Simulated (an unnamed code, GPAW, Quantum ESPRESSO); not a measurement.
# Bands by layer and vacuum level of monolayer SnSeS, part 4 of 9

Aim: the bands that angle-resolved photoemission would see on monolayer SnSeS, and the vacuum level. Spin–orbit coupling is left out of the bands unless a step names it.

unnamed code, Quantum ESPRESSO 7.5 and GPAW 26.7.0; DFT, LDA, plane-wave PAW, default files, scalar-relativistic (the session's first sound run).

So far, gap on the k-mesh (eV): step 2 (the crystal that the slab is cut from) 0.839.

**5. Quantum ESPRESSO: self-consistent run**

This step: DFT, LDA, plane waves, ultrasoft GBRV pseudopotentials, scalar-relativistic (Quantum ESPRESSO 7.5).

The main run's cell is run in Quantum ESPRESSO, with other potentials, to see which digits hang on the program.

File scf.in:

```
&control
  calculation = 'scf'
  prefix = 'pes'
  outdir = './tmp'
  pseudo_dir = './pp'
  tprnfor = .true.
  tefield = .true.
  dipfield = .true.
/
&system
  ibrav = 0
  nat = 3
  ntyp = 3
  ecutwfc = 40.0
  ecutrho = 200.0
  occupations = 'smearing'
  nbnd = 21
  smearing = 'fd'
  degauss = 0.00147
  edir = 3
  emaxpos = 0.98
  eopreg = 0.04
  eamp = 0.0
/
&electrons
  conv_thr = 1.8e-08
  mixing_beta = 0.3
  electron_maxstep = 120
  mixing_mode = 'local-TF'
/
ATOMIC_SPECIES
S 32.0600 s_lda_v1.4.uspp.F.UPF
Sn 118.7100 sn_lda_v1.4.uspp.F.UPF
Se 78.9710 se_lda_v1.uspp.F.UPF
CELL_PARAMETERS angstrom
 3.659908736 0.000000000 -0.000000000
 -1.829954368 3.169573941 0.000000000
 -0.000000000 0.000000000 18.035220795
ATOMIC_POSITIONS crystal
S 0.666666667 0.333333333 0.584594243
Sn 0.333333333 0.666666667 0.504130985
Se -0.000000000 -0.000000000 0.415321653
K_POINTS automatic
12 12 1 0 0 0
```

Launch:

```console
$ OMP_NUM_THREADS=1 mpirun -n 4 pw.x -nk 4 -in scf.in > scf.out
```

The program printed:

```text
Program PWSCF v.7.5 starts

     This program is part of the open-source Quantum ESPRESSO suite
     for quantum simulation of materials; please cite
         "P. Giannozzi et al., J. Phys.:Condens. Matter 21 395502 (2009);
         "P. Giannozzi et al., J. Phys.:Condens. Matter 29 465901 (2017);
         "P. Giannozzi et al., J. Chem. Phys. 152 154105 (2020);
          URL
     in publications or presentations arising from this work. More details at

     Parallel version (MPI & OpenMP), running on       4 processor cores
     Number of MPI processes:                 4
     Threads/MPI process:                     1

     MPI processes distributed on     1 nodes
     245284 MiB available memory on the printing compute node when the environment starts

     Current dimensions of program PWSCF are:
     Max number of different atomic species (ntypx) = 10
     Max number of k-points (npk) =  40000
     Max angular momentum in pseudopotentials (lmaxx) =  4
     Presently no symmetry can be used with electric field

     K-points division:     npool     =       4
     Subspace diagonalization in iterative solution of the eigenvalue problem:
     a serial algorithm will be used

     G-vector sticks info
     --------------------
     sticks:   dense  smooth     PW     G-vecs:    dense   smooth      PW
     Sum         661     517    163                67449    48089    8953

     Using Slab Decomposition

     bravais-lattice index     =            0
     lattice parameter (alat)  =       6.9162  a.u.
     unit-cell volume          =    1411.8521 (a.u.)^3
     number of atoms/cell      =            3
     number of atomic types    =            3
     number of electrons       =        26.00
     number of Kohn-Sham states=           21
     kinetic-energy cutoff     =      40.0000  Ry
     charge density cutoff     =     200.0000  Ry
     scf convergence threshold =      1.8E-08
     mixing beta               =       0.3000
     number of iterations used =            8  local-TF  mixing
     Exchange-correlation= SLA  PZ   NOGX NOGC
                           (   1   1   0   0   0   0   0)

     celldm(1)=   6.916225  celldm(2)=   0.000000  celldm(3)=   0.000000
     celldm(4)=   0.000000  celldm(5)=   0.000000  celldm(6)=   0.000000

     crystal axes: (cart. coord. in units of alat)
               a(1) = (   1.000000   0.000000  -0.000000 )
               a(2) = (  -0.500000   0.866025   0.000000 )
               a(3) = (  -0.000000   0.000000   4.927779 )

     reciprocal axes: (cart. coord. in units 2 pi/alat)
               b(1) = (  1.000000  0.577350  0.000000 )
               b(2) = ( -0.000000  1.154701 -0.000000 )
               b(3) = (  0.000000  0.000000  0.202931 )

     PseudoPot. # 1 for S  read from file:
     ./pp/s_lda_v1.4.uspp.F.UPF
     Pseudo is Ultrasoft + core correction, Zval =  6.0
     Generated by new atomic code, or converted to UPF format
     Using radial grid of  907 points,  6 beta functions with:
                l(1) =   0
                l(2) =   0
                l(3) =   1
                l(4) =   1
                l(5) =   2
                l(6) =   2
     Q(r) pseudized with  8 coefficients,  rinner =    1.300   1.300   1.300
                                                       1.300   1.300

     PseudoPot. # 2 for Sn read from file:
     ./pp/sn_lda_v1.4.uspp.F.UPF
     Pseudo is Ultrasoft + core correction, Zval = 14.0
     Generated by new atomic code, or converted to UPF format
     Using radial grid of  891 points,  6 beta functions with:
                l(1) =   0
                l(2) =   0
                l(3) =   1
                l(4) =   1
                l(5) =   2
                l(6) =   2
     Q(r) pseudized with  8 coefficients,  rinner =    1.350   1.350   1.350
                                                       1.350   1.350

     PseudoPot. # 3 for Se read from file:
     ./pp/se_lda_v1.uspp.F.UPF
     Pseudo is Ultrasoft + core correction, Zval =  6.0
     Generated by new atomic code, or converted to UPF format
     Using radial grid of  877 points,  6 beta functions with:
                l(1) =   0
                l(2) =   0
                l(3) =   1
                l(4) =   1
                l(5) =   2
                l(6) =   2
     Q(r) pseudized with  8 coefficients,  rinner =    1.300   1.300   1.300
                                                       1.300   1.300

     atomic species   valence    mass     pseudopotential
     S                 6.00    32.06000     S ( 1.00)
     Sn               14.00   118.71000     Sn( 1.00)
     Se                6.00    78.97100     Se( 1.00)

     No symmetry found

   Cartesian axes

     site n.     atom                  positions (alat units)
         1        S      tau(   1) = (   0.5000000   0.2886751   2.8807511  )
         2        Sn     tau(   2) = (  -0.0000000   0.5773503   2.4842460  )
         3        Se     tau(   3) = (   0.0000000   0.0000000   2.0466132  )

     number of k points=    74  Fermi-Dirac smearing, width (Ry)=  0.0015
                       cart. coord. in units 2pi/alat
        k(    1) = (   0.0000000   0.0000000   0.0000000), wk =   0.0138889
        k(    2) = (   0.0000000   0.0962250   0.0000000), wk =   0.0277778
        k(    3) = (   0.0000000   0.1924501   0.0000000), wk =   0.0277778
        k(    4) = (   0.0000000   0.2886751   0.0000000), wk =   0.0277778
        k(    5) = (   0.0000000   0.3849002   0.0000000), wk =   0.0277778
        k(    6) = (   0.0000000   0.4811252   0.0000000), wk =   0.0277778
        k(    7) = (   0.0000000  -0.5773503   0.0000000), wk =   0.0138889
        k(    8) = (   0.0833333   0.0481125   0.0000000), wk =   0.0277778
        k(    9) = (   0.0833333   0.1443376   0.0000000), wk =   0.0277778
        k(   10) = (   0.0833333   0.2405626   0.0000000), wk =   0.0277778
        k(   11) = (   0.0833333   0.3367877   0.0000000), wk =   0.0277778
        k(   12) = (   0.0833333   0.4330127   0.0000000), wk =   0.0277778
        k(   13) = (   0.0833333   0.5292377   0.0000000), wk =   0.0277778
        k(   14) = (   0.0833333  -0.5292377   0.0000000), wk =   0.0277778
        k(   15) = (   0.0833333  -0.4330127   0.0000000), wk =   0.0277778
        k(   16) = (   0.0833333  -0.3367877   0.0000000), wk =   0.0277778
[...]
k(   67) = (   0.4166667   0.1443376   0.0000000), wk =   0.0277778
        k(   68) = (  -0.5000000  -0.2886751   0.0000000), wk =   0.0138889
        k(   69) = (  -0.5000000  -0.1924501   0.0000000), wk =   0.0277778
[...]
k = 0.0000 0.4811 0.0000 (  6044 PWs)   bands (ev):

   -23.0737 -22.9639 -22.9602 -22.8956 -22.8916 -14.3448 -13.4971  -9.0287
    -6.6200  -4.5047  -4.3944  -2.7939  -2.2833  -0.8504   2.3233   3.4697
     4.0815   4.2036   6.0554   6.7163   7.2396

          k = 0.0000-0.5774 0.0000 (  6030 PWs)   bands (ev):

   -23.0795 -22.9634 -22.9624 -22.8915 -22.8878 -14.0808 -13.5283  -9.2535
    -6.8062  -4.4771  -4.4683  -2.8071  -2.3205  -0.9974   2.2673   3.5559
     3.7556   4.1964   6.9549   7.1213   7.3995

          k = 0.0833 0.0481 0.0000 (  5954 PWs)   bands (ev):

   -23.0044 -22.9958 -22.9409 -22.9256 -22.9223 -15.9095 -14.2215  -7.5828
    -3.3690  -3.2330  -2.9637  -2.3139  -1.8171   0.3832   1.9252   2.8144
     3.1912   3.9793   4.2061   5.0399   6.0532

          k = 0.0833 0.1443 0.0000 (  5993 PWs)   bands (ev):

[...]
3.5830   4.1971   4.4083   5.3205   5.7360

          k = 0.0833 0.2406 0.0000 (  6006 PWs)   bands (ev):

[...]
3.8391   4.5496   4.8401   5.3794   5.7828

          k = 0.0833 0.3368 0.0000 (  6050 PWs)   bands (ev):

[...]
3.9497   4.6817   5.2193   5.6472   6.1872

          k = 0.0833 0.4330 0.0000 (  6040 PWs)   bands (ev):

[...]
4.0208   4.4405   5.7370   6.3883   6.8616

          k = 0.0833 0.5292 0.0000 (  6050 PWs)   bands (ev):

[...]
3.9544   4.0571   6.5991   7.2032   7.6043

          k = 0.0833-0.5292 0.0000 (  6050 PWs)   bands (ev):

[...]
3.9544   4.0571   6.5991   7.2032   7.6043

          k = 0.0833-0.4330 0.0000 (  6040 PWs)   bands (ev):

[...]
4.0208   4.4405   5.7370   6.3882   6.8616

          k = 0.0833-0.3368 0.0000 (  6050 PWs)   bands (ev):

[...]
3.9497   4.6817   5.2193   5.6472   6.1872

          k = 0.0833-0.2406 0.0000 (  6006 PWs)   bands (ev):

[...]
k = 0.0833-0.1443 0.0000 (  5993 PWs)   bands (ev):

[...]
k = 0.0833-0.0481 0.0000 (  5954 PWs)   bands (ev):

[...]
k = 0.1667 0.0962 0.0000 (  5984 PWs)   bands (ev):

[...]
k = 0.1667 0.1925 0.0000 (  6006 PWs)   bands (ev):

[...]
k = 0.1667 0.2887 0.0000 (  6031 PWs)   bands (ev):

[...]
k = 0.1667 0.3849 0.0000 (  6045 PWs)   bands (ev):

[...]
k = 0.1667-0.4811 0.0000 (  6064 PWs)   bands (ev):

[...]
k = 0.1667-0.3849 0.0000 (  6045 PWs)   bands (ev):

[...]
k = 0.1667-0.2887 0.0000 (  6031 PWs)   bands (ev):

[...]
k = 0.1667-0.1925 0.0000 (  6006 PWs)   bands (ev):

[...]
k = 0.1667-0.0962 0.0000 (  5984 PWs)   bands (ev):

[...]
k = 0.1667-0.0000 0.0000 (  5993 PWs)   bands (ev):

[...]
k = 0.2500-0.4330 0.0000 (  6053 PWs)   bands (ev):

[...]
k = 0.2500-0.3368 0.0000 (  6045 PWs)   bands (ev):

[...]
k = 0.2500-0.2406 0.0000 (  6050 PWs)   bands (ev):

[...]
k = 0.2500-0.1443 0.0000 (  6024 PWs)   bands (ev):

[...]
k = 0.2500-0.0481 0.0000 (  6006 PWs)   bands (ev):

[...]
k = 0.3333-0.3849 0.0000 (  6064 PWs)   bands (ev):

[...]
k = 0.3333-0.2887 0.0000 (  6040 PWs)   bands (ev):

[...]
k = 0.3333-0.1925 0.0000 (  6026 PWs)   bands (ev):

[...]
k = 0.3333-0.0962 0.0000 (  6050 PWs)   bands (ev):

[...]
k = 0.4167 0.2406 0.0000 (  6044 PWs)   bands (ev):

[...]
k = 0.4167 0.3368 0.0000 (  6050 PWs)   bands (ev):

[...]
k = 0.4167 0.4330 0.0000 (  6049 PWs)   bands (ev):

[...]
k = 0.4167 0.5292 0.0000 (  6057 PWs)   bands (ev):

[...]
k = 0.4167 0.6255 0.0000 (  6057 PWs)   bands (ev):

[...]
k = 0.4167 0.7217 0.0000 (  6049 PWs)   bands (ev):

[...]
k = 0.4167-0.3368 0.0000 (  6050 PWs)   bands (ev):

[...]
k = 0.4167-0.2406 0.0000 (  6044 PWs)   bands (ev):

[...]
k = 0.4167-0.1443 0.0000 (  6040 PWs)   bands (ev):

[...]
k = 0.4167-0.0481 0.0000 (  6045 PWs)   bands (ev):

[...]
k = 0.4167 0.0481 0.0000 (  6045 PWs)   bands (ev):

[...]
k = 0.4167 0.1443 0.0000 (  6040 PWs)   bands (ev):

[...]
4.0208   4.4405   5.7370   6.3883   6.8616

          k =-0.5000-0.2887 0.0000 (  6030 PWs)   bands (ev):

[...]
3.7556   4.1964   6.9548   7.1213   7.3995

          k =-0.5000-0.1925 0.0000 (  6050 PWs)   bands (ev):

[...]
3.9544   4.0571   6.5991   7.2032   7.6048

          k =-0.5000-0.0962 0.0000 (  6064 PWs)   bands (ev):

[...]
4.1704   4.7049   6.3190   6.9373   7.2094

          k =-0.5000 0.0000 0.0000 (  6053 PWs)   bands (ev):

   -23.0464 -22.9911 -22.9413 -22.9186 -22.8887 -14.1989 -13.4087  -9.0371
    -6.2436  -5.6145  -4.6533  -3.3645  -2.5745   0.2788   3.0461   3.8774
     4.5922   5.6895   5.7987   6.3781   6.8463

          k =-0.5000 0.0962 0.0000 (  6064 PWs)   bands (ev):

   -23.0572 -22.9816 -22.9493 -22.9089 -22.8887 -14.1733 -13.4345  -9.0982
    -6.4313  -5.3359  -4.5894  -3.1484  -2.6082  -0.0151   3.1919   3.6105
     4.1704   4.7049   6.3190   6.9373   7.2098

          k =-0.5000 0.1925 0.0000 (  6050 PWs)   bands (ev):

   -23.0731 -22.9685 -22.9588 -22.8962 -22.8885 -14.1150 -13.4935  -9.2057
    -6.6970  -4.7944  -4.4967  -2.8010  -2.5547  -0.6406   2.6645   3.6020
     3.9544   4.0571   6.5991   7.2032   7.6045

          k =-0.5000-0.8660 0.0000 (  6030 PWs)   bands (ev):

   -23.0795 -22.9634 -22.9624 -22.8915 -22.8878 -14.0808 -13.5283  -9.2535
    -6.8062  -4.4771  -4.4683  -2.8071  -2.3205  -0.9974   2.2673   3.5559
     3.7556   4.1964   6.9549   7.1213   7.3995

     the Fermi energy is    -1.3930 ev

!    total energy              =    -226.23678846 Ry
     estimated scf accuracy    <          5.0E-09 Ry
     smearing contrib. (-TS)   =      -0.00000000 Ry
     internal energy E=F+TS    =    -226.23678846 Ry

     The total energy is F=E-TS. E is the sum of the following terms:
     one-electron contribution =    -757.48119398 Ry
     hartree contribution      =     385.69518088 Ry
     xc contribution           =     -80.21499830 Ry
     ewald contribution        =     225.76421144 Ry
     electric field correction =       0.00001149 Ry

     convergence has been achieved in  15 iterations

     negative rho (up, down):  2.354E-04 0.000E+00

     Forces acting on atoms (cartesian axes, Ry/au):

     atom    1 type  1   force =    -0.00000157    0.00000069    0.00381243
     atom    2 type  2   force =     0.00000320   -0.00000125    0.00083708
     atom    3 type  3   force =    -0.00000163    0.00000056   -0.00464952

     Total force =     0.006071     Total SCF correction =     0.000154

     XML data file, charge density, pseudopotentials, collected wavefunctions

     Called by init_run:

     Called by electrons:

     Called by c_bands:

     Called by *egterg:

     Called by h_psi:

     General routines

     Parallel routines

=------------------------------------------------------------------------------=
   JOB DONE.
=------------------------------------------------------------------------------=
[key lines of the parts left out:]
Dipole field         -0.0003 Ry au,
```

This step gave:

```
free energy       : -3078.1083 eV
Fermi energy      : -1.393 eV
gap on the k-mesh : 0.8023 eV
```

**6. Quantum ESPRESSO: planar potential**

pp.x writes the bare plus Hartree potential and average.x takes its planar mean, whose flat part in the vacuum is the vacuum level.

File pp.in:

```
&inputpp
  prefix = 'pes'
  outdir = './tmp'
  filplot = 'v.dat'
  plot_num = 11
/
```

File average.in:

```
1
v.dat
1.0
400
3
3.779
```

Launch:

```console
$ OMP_NUM_THREADS=1 pp.x -in pp.in > pp.out
$ OMP_NUM_THREADS=1 average.x < average.in > average.out
```

The program printed:

```text
[banner, memory and clock lines left out]
Program POST-PROC v.7.5 starts

          URL

     ./tmp/pes.save/

     IMPORTANT: XC functional enforced from input :
     Exchange-correlation= PZ
                           (   1   1   0   0   0   0   0)
     Any further DFT definition will be discarded
     Please, verify this is what you really want

     G-vector sticks info

     negative rho (up, down):  2.354E-04 0.000E+00

     Adding external electric field

     Computed dipole along edir(3) :
        Dipole               -0.0359 Ry au,         -0.0913 Debye
        Dipole field         -0.0003 Ry au,

        Potential amp.        0.0209 Ry
        Total length         32.7184 bohr

     Calling punch_plot, plot_num =  11

     Adding external electric field

     Computed dipole along edir(3) :
        Dipole               -0.0359 Ry au,         -0.0913 Debye
        Dipole field         -0.0003 Ry au,

        Potential amp.        0.0209 Ry
        Total length         32.7184 bohr

     Writing data to file  v.dat
     Message from routine chdens:
     namelist plot not found or invalid, exiting
```

This step gave:

```yaml
ionisation_potential_upper_face: 6.355 eV
upper_vacuum_level_less_the_lowest_empty_level_kohn_sham_affinity: 5.553 eV
ionisation_potential_lower_face: 6.059 eV
```

From the valence-band maximum. Planar mean, electrostatic potential against z:

```csv
z (Å),"planar mean, electrostatic potential (eV)"
0.0,6.21
0.5,6.06
1.0,6.06
1.5,6.06
2.0,6.06
2.5,6.06
3.0,6.06
3.5,6.06
4.0,6.06
4.5,6.05
5.0,6.03
5.5,5.94
6.0,5.54
6.5,3.72
7.0,-3.85
7.5,-12.1
8.0,-6.17
8.5,-6.63
9.0,-12.4
9.5,-9.38
10.0,-5.54
10.5,-9.37
11.0,-2.50
11.5,4.32
12.0,5.93
12.5,6.27
13.0,6.34
13.5,6.35
14.0,6.35
14.5,6.36
15.0,6.36
15.5,6.36
16.0,6.36
16.5,6.36
17.0,6.36
17.5,6.35
```

[end of part 4 of 9]

[Logs are printed without paths, hosts, clocks, repeated set-up lines and the standing remarks that a program may print on its own settings, such as how far it seeks lower states.]

[Hosts, paths, dates, database ids (printed as entryN), source tags and the programs' standing remarks are cut or masked in the printed files.]

[Maps of the electrostatic potential energy from the unnamed code leave out the sawtooth potential of an applied field or a dipole correction, so their vacuum need not be flat; work functions include it.]
